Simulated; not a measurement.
# The (100) face of CsCl-type YZn (8-atom slab): surface electronic structure, part 2 of 2

Wanted: the bands by layer, the work function or ionisation potential, and valence spectra of the (100) face of CsCl-type YZn (8-atom slab).

DFT, LDA, plane-wave PAW, default files, scalar-relativistic.

So far, work function, upper face (eV): step 3 (relaxation) 3.22.

**4. Bands by layer (continued)**

The DOS has structure finer than the step of the table below, so its rows give means over 1 eV, whole bins alone (the curve runs from -25.2 to 1.23 eV). Peaks (eV: height): total -22.6: 32.9, -7.1: 117; Zn 3d -7.1: 115; Y 4d -7.1: 1.04, -4.2: 1.83, -1.3: 4.68, 0.0: 7.55; Zn 4s -4.2: 2.82; Y 5s -6.3: 0.569, -5.8: 0.704, -5.0: 0.696, -1.3: 1.50.

* holds the states left over by the projection beside any projected weight of its own, shared among the starred shells. Table of DOS by E, zero at the Fermi level; means over each step; 7 of 8 lines; values in states/eV/cell:

| E (eV) | total | Zn 3d | Y 4d | Zn 4s | Y 5s | Y 5p* | Zn 4p* |
| --- | --- | --- | --- | --- | --- | --- | --- |
| -24 | 0.0172 | 0 | 8.7e-5 | 1.0e-4 | 4.9e-5 | 0 | 0 |
| -23 | 15.5 | 0.0104 | 0.0899 | 0.0733 | 0.0466 | 0 | 0 |
| -22 | 8.46 | 0.00651 | 0.0425 | 0.0151 | 0.0208 | 0 | 0 |
| -21 | 0 | 0 | 0 | 0 | 0 | 0 | 0 |
| -20 | 0 | 0 | 0 | 0 | 0 | 0 | 0 |
| -19 | 0 | 0 | 0 | 0 | 0 | 0 | 0 |
| -18 | 0 | 0 | 0 | 0 | 0 | 0 | 0 |
| -17 | 0 | 0 | 0 | 0 | 0 | 0 | 0 |
| -16 | 0 | 0 | 0 | 0 | 0 | 0 | 0 |
| -15 | 0 | 0 | 0 | 0 | 0 | 0 | 0 |
| -14 | 0 | 0 | 0 | 0 | 0 | 0 | 0 |
| -13 | 0 | 0 | 0 | 0 | 0 | 0 | 0 |
| -12 | 0 | 0 | 0 | 0 | 0 | 0 | 0 |
| -11 | 0 | 0 | 0 | 0 | 0 | 0 | 0 |
| -10 | 0 | 0 | 0 | 0 | 0 | 0 | 0 |
| -9 | 0 | 0 | 0 | 0 | 0 | 0 | 0 |
| -8 | 0.0364 | 0.0355 | 5.6e-4 | 4.8e-5 | 2.1e-4 | 3.3e-5 | 8.7e-6 |
| -7 | 40.2 | 39.4 | 0.347 | 0.150 | 0.212 | 0.0354 | 0.00903 |
| -6 | 1.01 | 0.0280 | 0.0386 | 0.432 | 0.482 | 0.0240 | 0.00195 |
| -5 | 2.05 | 0.0424 | 0.318 | 1.02 | 0.610 | 0.0603 | 0.00723 |
| -4 | 3.65 | 0.0842 | 1.33 | 1.86 | 0.283 | 0.0786 | 0.0207 |
| -3 | 1.46 | 0.0149 | 0.669 | 0.488 | 0.242 | 0.0281 | 0.0192 |
| -2 | 2.59 | 0.0242 | 1.44 | 0.144 | 0.776 | 0.110 | 0.0894 |
| -1 | 5.49 | 0.0581 | 3.59 | 0.230 | 0.919 | 0.359 | 0.329 |
| 0 | 7.75 | 0.0757 | 5.79 | 0.223 | 0.320 | 0.689 | 0.654 |

Sums over each group's atoms; a table of it gives point samples, which can step over narrow peaks. DOS of the group against E, zero at the Fermi level; 7 of 18 lines; values in states/eV:

| E (eV) | other layers: Zn 3d | layer 2: Zn 3d | middle: Zn 3d | layer 1: Y 4d | other layers: Y 4d | layer 3: Y 4d | middle: Y 4d |
| --- | --- | --- | --- | --- | --- | --- | --- |
| -24 | 0 | 0 | 0 | 0 | 0 | 0 | 0 |
| -23 | 0.00187 | 0.00595 | 2.8e-4 | 0.0410 | 0.0110 | 0.0158 | 0.00471 |
| -22 | 7.7e-4 | 2.7e-4 | 9.9e-4 | 0.00117 | 0.00150 | 0.00262 | 0.00356 |
| -21 | 0 | 0 | 0 | 0 | 0 | 0 | 0 |
| -20 | 0 | 0 | 0 | 0 | 0 | 0 | 0 |
| -19 | 0 | 0 | 0 | 0 | 0 | 0 | 0 |
| -18 | 0 | 0 | 0 | 0 | 0 | 0 | 0 |
| -17 | 0 | 0 | 0 | 0 | 0 | 0 | 0 |
| -16 | 0 | 0 | 0 | 0 | 0 | 0 | 0 |
| -15 | 0 | 0 | 0 | 0 | 0 | 0 | 0 |
| -14 | 0 | 0 | 0 | 0 | 0 | 0 | 0 |
| -13 | 0 | 0 | 0 | 0 | 0 | 0 | 0 |
| -12 | 0 | 0 | 0 | 0 | 0 | 0 | 0 |
| -11 | 0 | 0 | 0 | 0 | 0 | 0 | 0 |
| -10 | 0 | 0 | 0 | 0 | 0 | 0 | 0 |
| -9 | 0 | 0 | 0 | 0 | 0 | 0 | 0 |
| -8 | 0 | 0 | 0 | 0 | 0 | 0 | 0 |
| -7 | 43.7 | 17.9 | 18.9 | 0.102 | 0.185 | 0.163 | 0.201 |
| -6 | 0.00886 | 0.00429 | 0.00784 | 0.00947 | 0.00477 | 0.00789 | 0.00893 |
| -5 | 0.0154 | 0.0100 | 0.0132 | 0.0642 | 0.0451 | 0.0830 | 0.0733 |
| -4 | 0.0448 | 0.0217 | 0.0334 | 0.217 | 0.386 | 0.470 | 0.523 |
| -3 | 0.00792 | 6.7e-4 | 0.00167 | 0.0440 | 0.309 | 0.0688 | 0.128 |
| -2 | 0.00693 | 0.00649 | 0.00664 | 0.309 | 0.166 | 0.372 | 0.290 |
| -1 | 0.0201 | 0.0165 | 0.0151 | 0.761 | 0.636 | 0.811 | 0.830 |
| 0 | 0.0351 | 0.0327 | 0.0277 | 1.93 | 1.75 | 1.64 | 1.48 |
| 1 | 0.00880 | 0.0114 | 0.00692 | 1.72 | 0.649 | 1.06 | 0.900 |

Simulated valence spectra by photon energy, shown to 13 eV, since a deeper line would dwarf them at some energies; the 100 % can be that line's tail at the edge; this run's widths, added to any smearing of the DOS itself: Gaussian 0.1 eV, Lorentzian 0.1 eV plus 0.05 an eV of depth. Intensity against binding energy, zero at the Fermi level; values in % of the maximum within 13 eV:

| binding energy (eV) | 21.2 eV | 60 eV | 1486.7 eV | 9251.7 eV |
| --- | --- | --- | --- | --- |
| -1.0 | 1.28 | 0.150 | 0.249 | 1.55 |
| -0.5 | 3.07 | 0.218 | 0.383 | 2.25 |
| 0.0 | 64.9 | 2.06 | 4.23 | 17.1 |
| 0.5 | 71.7 | 2.33 | 5.08 | 30.3 |
| 1.0 | 59.9 | 2.10 | 4.44 | 34.3 |
| 1.5 | 65.2 | 2.53 | 5.08 | 46.4 |
| 2.0 | 26.9 | 1.31 | 2.53 | 28.4 |
| 2.5 | 15.8 | 0.953 | 2.03 | 27.6 |
| 3.0 | 9.21 | 0.706 | 1.69 | 25.1 |
| 3.5 | 12.6 | 0.952 | 2.55 | 43.1 |
| 4.0 | 22.5 | 1.78 | 4.57 | 80.2 |
| 4.5 | 16.4 | 2.08 | 4.50 | 79.1 |
| 5.0 | 7.36 | 2.17 | 3.71 | 56.3 |
| 5.5 | 4.31 | 3.01 | 4.17 | 42.8 |
| 6.0 | 3.95 | 5.72 | 6.77 | 33.7 |
| 6.5 | 9.01 | 18.5 | 20.9 | 38.2 |
| 7.0 | 40.1 | 90.8 | 94.6 | 96.4 |
| 7.5 | 15.5 | 36.6 | 33.9 | 34.3 |
| 8.0 | 3.62 | 8.12 | 7.90 | 9.98 |
| 8.5 | 1.58 | 3.36 | 3.42 | 5.58 |
| 9.0 | 0.909 | 1.84 | 1.96 | 4.11 |
| 9.5 | 0.600 | 1.17 | 1.31 | 3.49 |
| 10.0 | 0.431 | 0.816 | 0.972 | 3.22 |
| 10.5 | 0.328 | 0.608 | 0.779 | 3.13 |
| 11.0 | 0.260 | 0.476 | 0.662 | 3.14 |
| 11.5 | - | 0.388 | 0.590 | 3.24 |
| 12.0 | - | 0.327 | 0.548 | 3.40 |
| 12.5 | - | 0.284 | 0.526 | 3.62 |

Maxima picked by a test of local sharpness, so broad peaks and shoulders can be missing; peaks within 0.45 eV of a curve's cut are left out. Valence peaks, by row:

| photon energy (eV) | binding energy (eV) | height (% of the maximum within 13 eV) | main shell | its share (%) |
| --- | --- | --- | --- | --- |
| 21.2 | 7.1 | 43.29 | Zn 3d | 83.24 |
| 21.2 | 4.15 | 23.98 | Y 4d | 96.86 |
| 21.2 | 1.3 | 77.5 | Y 4d | 98.68 |
| 21.2 | 0.45 | 73.18 | Y 4d | 98.65 |
| 21.2 | 0.1 | 100 | Y 4d | 98.78 |
| 60 | 22.95 | 13.95 | Y 4p | 99.35 |
| 60 | 7.1 | 100 | Zn 3d | 99.73 |
| 1487 | 22.65 | 65.81 | Y 4p | 99.73 |
| 1487 | 7.05 | 100 | Zn 3d | 99.08 |
| 1487 | 4.2 | 5.193 | Zn 4s | 47.94 |
| 1487 | 1.3 | 5.991 | Y 4d | 68.71 |
| 1487 | 0.1 | 6.438 | Y 4d | 82.22 |
| 9252 | 22.6 | 727.4 | Y 4p | 99.65 |
| 9252 | 7.05 | 100 | Zn 3d | 84.83 |
| 9252 | 4.2 | 93.07 | Zn 4s | 85.29 |
| 9252 | 2.45 | 27.92 | Y 5s | 51.87 |
| 9252 | 1.3 | 53.03 | Y 5s | 61.09 |
| 9252 | 0.55 | 30.58 | Y 5s | 44.87 |
| 9252 | 0.15 | 26.09 | Zn 4s | 33.78 |

The planar mean, electrostatic potential oscillates, so the rows of the table below give means over windows of 1 Å about each position, cut where the curve ends. Its maxima inside the range that stand out by 2 % of the span (Å: eV): 1.0: 4.37, 7.2: -3.12, 9.3: -2.79, 10.7: -4.06, 12.7: -4.11, 14.1: -3.60, 16.0: -3.15, 17.4: -5.44. Its minima: 6.5: -5.35, 8.2: -11.4, 10.0: -5.76, 11.7: -11.3, 13.3: -5.88, 15.0: -11.3, 16.8: -6.13, 18.2: -11.5.

From the Fermi level. Table of planar mean, electrostatic potential by z; means over each step:

z (Å), planar mean, electrostatic potential (eV) and a bar from the least value:
```
        0        4.1 #############################
        1        4.3 ##############################
        2        4.4 ##############################
        3        4.4 ##############################
        4        4.3 ##############################
        5        3.7 #############################
        6       -1.7 #################
        7       -4.2 ############
        8       -9.3 ##
        9       -5.6 #########
       10       -5.1 ##########
       11       -6.3 ########
       12       -9.1 ##
       13       -5.0 ##########
       14       -4.7 ###########
       15      -10.0 
       16       -4.7 ###########
       17       -5.8 #########
       18       -9.4 #
       19       -5.4 ##########
       20        1.7 ########################
       21        3.0 ###########################
       22        3.2 ############################
       23        3.2 ############################
       24        3.3 ############################
       25        3.7 #############################
```

Shapes are the site's partial DOS without matrix elements, which overweights lines from ligand s bands. Table of intensity by emission energy less the core level's binding energy, zero at the Fermi level; read off at these points; values in % of the unpolarised maximum:

| emission energy less the core level's binding energy (eV) | Y L-beta2 | Zn L-alpha |
| --- | --- | --- |
| -25.00 | 0.584 | 0.0885 |
| -24.50 | 0.742 | 0.0952 |
| -24.00 | 0.977 | 0.104 |
| -23.50 | 1.29 | 0.115 |
| -23.00 | 1.58 | 0.129 |
| -22.50 | 1.66 | 0.139 |
| -22.00 | 1.45 | 0.141 |
| -21.50 | 1.15 | 0.142 |
| -21.00 | 0.909 | 0.147 |
| -20.50 | 0.755 | 0.156 |
| -20.00 | 0.663 | 0.166 |
| -19.50 | 0.612 | 0.179 |
| -19.00 | 0.587 | 0.194 |
| -18.50 | 0.579 | 0.210 |
| -18.00 | 0.583 | 0.230 |
| -17.50 | 0.596 | 0.252 |
| -17.00 | 0.618 | 0.278 |
| -16.50 | 0.647 | 0.308 |
| -16.00 | 0.683 | 0.343 |
| -15.50 | 0.726 | 0.384 |
| -15.00 | 0.778 | 0.434 |
| -14.50 | 0.838 | 0.494 |
| -14.00 | 0.908 | 0.567 |
| -13.50 | 0.991 | 0.658 |
| -13.00 | 1.09 | 0.773 |
| -12.50 | 1.20 | 0.921 |
| -12.00 | 1.34 | 1.11 |
| -11.50 | 1.51 | 1.38 |
| -11.00 | 1.72 | 1.74 |
| -10.50 | 1.99 | 2.28 |
| -10.00 | 2.34 | 3.11 |
| -9.50 | 2.82 | 4.47 |
| -9.00 | 3.51 | 6.95 |
| -8.50 | 4.58 | 12.1 |
| -8.00 | 6.32 | 25.4 |
| -7.50 | 8.85 | 63.3 |
| -7.08 | 10.6 | 99.6 |
| -7.00 | 10.8 | 98.4 |
| -6.50 | 11.3 | 51.1 |
| -6.00 | 12.7 | 20.9 |
| -5.50 | 16.5 | 10.6 |
| -5.00 | 23.2 | 6.36 |
| -4.50 | 32.1 | 4.31 |
| -4.00 | 38.9 | 3.13 |
| -3.50 | 41.1 | 2.29 |
| -3.00 | 43.4 | 1.75 |
| -2.50 | 51.3 | 1.40 |
| -2.00 | 67.2 | 1.18 |
| -1.50 | 87.5 | 1.06 |
| -1.00 | 98.9 | 0.944 |
| -0.78 | 100.0 | 0.897 |
| -0.50 | 97.4 | 0.847 |
| 0.00 | 76.6 | 0.704 |
| 0.50 | 45.6 | 0.530 |
| 1.00 | 26.2 | 0.444 |

Window up to 1.2 eV. Shell moments, by row:

| element | shell | occupied states an atom | centre of occupied part (eV) | rms width of occupied part (eV) | centre up to the window's top (eV) | rms width up to the window's top (eV) |
| --- | --- | --- | --- | --- | --- | --- |
| Y | 5s | 0.9364 | -3.563 | 3.304 | -3.125 | 3.388 |
| Y | 4p | 5.922 | -22.65 | 0.3041 | -22.65 | 0.3041 |
| Y | 5p* | 0.2565 | -1.668 | 1.864 | -0.8183 | 1.826 |
| Y | 4d | 2.601 | -2.065 | 2.893 | -0.964 | 2.594 |
| Zn | 4s | 1.132 | -4.482 | 2.923 | -4.184 | 3.084 |
| Zn | 3d | 9.944 | -7.037 | 0.5184 | -7.025 | 0.5987 |
| Zn | 4p* | 0.1977 | -1.001 | 1.155 | -0.3324 | 1.18 |

Recipe: projected DOS times atomic cross section and asymmetry factor (linear light, 0° from the polarisation), occupied states only, Fermi edge at 77 K, a Lorentzian width of 0.1 eV growing by 0.05 eV per eV of binding energy, and a resolution of 0.1 eV. Each atom is damped by exp[−depth/(λ cos θ)], θ = 60° from the normal, λ from the universal curve. Curves are cut 10 eV under the photon energy, above any shell that the free atom's threshold puts out of reach, or at the lower edge of the window: 11.2 eV at 21.2 eV, 25.2 eV at 60 eV, 25.2 eV at 1486.7 eV and 25.2 eV at 9251.7 eV. A star in tables and legends marks shells that hold the states left over by the projection (1.9 % of the filled ones), a stand-in for orbitals that the files don't project on. Matrix elements of the solid and inelastic losses aren't modelled, nor non-dipole terms, which matter above 3 keV.

How the area divides among the shells (%):

| shell | 21.2 eV | 60 eV | 1486.7 eV | 9251.7 eV |
| --- | --- | --- | --- | --- |
| Y 5s | 0.5 | 0.9 | 1.0 | 4.8 |
| Y 4p | 0.0 | 24.4 | 58.2 | 81.6 |
| Y 4d | 84.4 | 3.7 | 4.1 | 0.8 |
| Zn 4s | 0.2 | 0.8 | 2.1 | 8.8 |
| Zn 3d | 14.3 | 70.1 | 34.5 | 3.8 |

Cross sections used, in Mb an electron:

| shell | 21.2 eV | 60 eV | 1486.7 eV | 9251.7 eV |
| --- | --- | --- | --- | --- |
| Y 5s | 0.034 | 0.025 | 2.0e-4 | 4.8e-6 |
| Y 4p | - | 0.17 | 0.0021 | 1.9e-5 |
| Y 4d | 4.2 | 0.040 | 4.0e-4 | 5.8e-7 |
| Zn 4s | 0.018 | 0.040 | 4.0e-4 | 7.9e-6 |
| Zn 3d | 0.39 | 0.93 | 0.0011 | 8.4e-7 |

Regions along c: top from 16.3 to 23.0 Å, middle from 11.4 to 14.1 Å, bottom from 2.5 to 9.2 Å.

States with weight above 0.08 nearest the zero at M of the zone, within the window kept, -7.2 to 1.5 eV (levels that the program groups as degenerate share a row):

| E (eV) | weight, total | weight, top | weight, middle | weight, bottom |
| --- | --- | --- | --- | --- |
| -3.05 | 1.00 | 0.23 | 0.23 | 0.45 |
| -2.07 | 1.00 | 0.37 | 0.12 | 0.11 |
| -1.96 | 2.00 | 0.51 | 0.63 | 0.08 |
| -1.47 | 2.00 | 0.63 | 0.12 | 0.32 |
| -0.77 | 2.00 | 0.34 | 0.78 | 0.36 |
| -0.12 | 1.00 | 0.06 | 0.16 | 0.48 |
| 0.20 | 1.00 | 0.29 | 0.32 | 0.04 |
| 0.23 | 2.00 | 0.01 | 0.10 | 1.56 |
| 1.15 | 1.00 | 0.36 | 0.07 | 0.20 |
| 1.45 | 1.00 | 0.19 | 0.20 | 0.33 |

States with weight above 0.08 nearest the zero at Γ of the zone, within the window kept, -7.2 to 1.5 eV (levels that the program groups as degenerate share a row):

| E (eV) | weight, total | weight, top | weight, middle | weight, bottom |
| --- | --- | --- | --- | --- |
| -2.88 | 1.00 | 0.26 | 0.19 | 0.23 |
| -1.53 | 1.00 | 0.27 | 0.15 | 0.35 |
| -0.47 | 1.00 | 0.24 | 0.16 | 0.33 |
| -0.16 | 1.00 | 0.71 | 0.05 | 0.01 |
| -0.12 | 1.00 | 0.37 | 0.22 | 0.02 |
| -0.01 | 1.00 | 0.09 | 0.18 | 0.58 |
| 0.03 | 1.00 | 0.75 | 0.10 | 0.03 |
| 0.18 | 1.00 | 0.16 | 0.21 | 0.27 |
| 0.43 | 1.00 | 0.07 | 0.34 | 0.07 |
| 1.26 | 2.00 | 0.57 | 0.51 | 0.08 |

States with weight above 0.08 nearest the zero at X of the zone, within the window kept, -7.2 to 1.5 eV (levels that the program groups as degenerate share a row):

| E (eV) | weight, total | weight, top | weight, middle | weight, bottom |
| --- | --- | --- | --- | --- |
| -1.62 | 1.00 | 0.25 | 0.29 | 0.36 |
| -0.47 | 1.00 | 0.18 | 0.11 | 0.34 |
| 0.03 | 1.00 | 0.75 | 0.07 | 0.03 |
| 0.17 | 1.00 | 0.28 | 0.25 | 0.15 |
| 0.32 | 1.00 | 0.36 | 0.22 | 0.05 |
| 0.60 | 1.00 | 0.24 | 0.14 | 0.34 |
| 0.78 | 1.00 | 0.16 | 0.21 | 0.26 |
| 0.84 | 1.00 | 0.29 | 0.11 | 0.18 |
| 1.11 | 1.00 | 0.17 | 0.28 | 0.38 |
| 1.26 | 1.00 | 0.23 | 0.27 | 0.07 |

The largest force component on a free atom is 0.030 eV/Å, so the atoms are at rest for these settings too. At the Fermi level the DOS is 10.09 states/eV a cell, and on the broadened curves Y 4d holds 75 % of the total there.

**5. Outcome**

| Quantity | Value |
| --- | --- |
| work function | 3.22 eV (other face 4.37 eV) |
| states held at the top | -0.16 eV at Γ (71 % in the top region) |
| Zn 3d centre of the filled part above −10 eV, from the plotted curve, middle | -7.05 eV |
| Y 4d centre of the filled part above −10 eV, from the plotted curve, layer 1 | -1.58 eV |
| Y 4d centre of the filled part above −10 eV, from the plotted curve, layer 3 | -1.97 eV |
| Y 4d centre of the filled part above −10 eV, from the plotted curve, middle | -1.96 eV |

The Fermi level of the (100) face of CsCl-type YZn (8-atom slab) lies 3.22 eV (other face 4.37 eV) below the vacuum. 1 level of weight over 0.3 between −3.0 and 1.5 eV at the labelled points keeps to the outer layers (over 60 % in the top region, under 6 % in the middle), as surface states do (in so thin a slab a quantum-well level with a node in the middle can look the same); it lies at -0.16 eV (Γ). At 21.2 eV the valence spectrum has its highest listed peaks within 10.8 eV at 0.1 eV (Y 4d), 0.5 eV (Y 4d), 1.3 eV (Y 4d) and 7.1 eV (Zn 3d). At 1486.7 eV the valence spectrum has its highest listed peak within 13 eV at 7.0 eV (Zn 3d). The shell named is the one with most of the intensity, cross sections included, not always the one with most states there. Semilocal functionals put filled localised shells such as Zn 3d too near the top of the filled states. Small or evenly spaced maxima in the DOS and spectra can be ripples of the k-mesh or the slab's few quantum-well levels. The slab's own atoms span 11.8 Å, so bulk bands appear as a few quantum-well levels, and states of the two faces can mix. The program warns of density or levels in the vacuum in some of these runs, so vacuum levels and energy differences can be a little off.

What the underlying runs cost (LDA, YZn, cutoff 420 eV), all on 4 threads of Arm Neoverse V1, shared host:

| run | atoms | k-mesh | dense mesh | wall time |
| --- | --- | --- | --- | --- |
| SCF, fields at the nuclei and DOS | 2 | 12×12×12 | 16×16×16 | 3.5 s |
| relaxation of atoms | 8 | 8×8×1 | – | 35 s |
| SCF, states at listed k-points, fields at the nuclei and DOS | 8 | 10×10×1 | – | 41 s |

[Logs are printed without paths, hosts, clocks, repeated set-up lines and the standing remarks that a program may print on its own settings, such as how far it seeks lower states.]

[Hosts, paths, dates, database ids (printed as entryN), source tags and the programs' standing remarks are cut or masked in the printed files.]

[Maps of the electrostatic potential energy from the program leave out the sawtooth potential of an applied field or a dipole correction, so their vacuum need not be flat; work functions include it.]
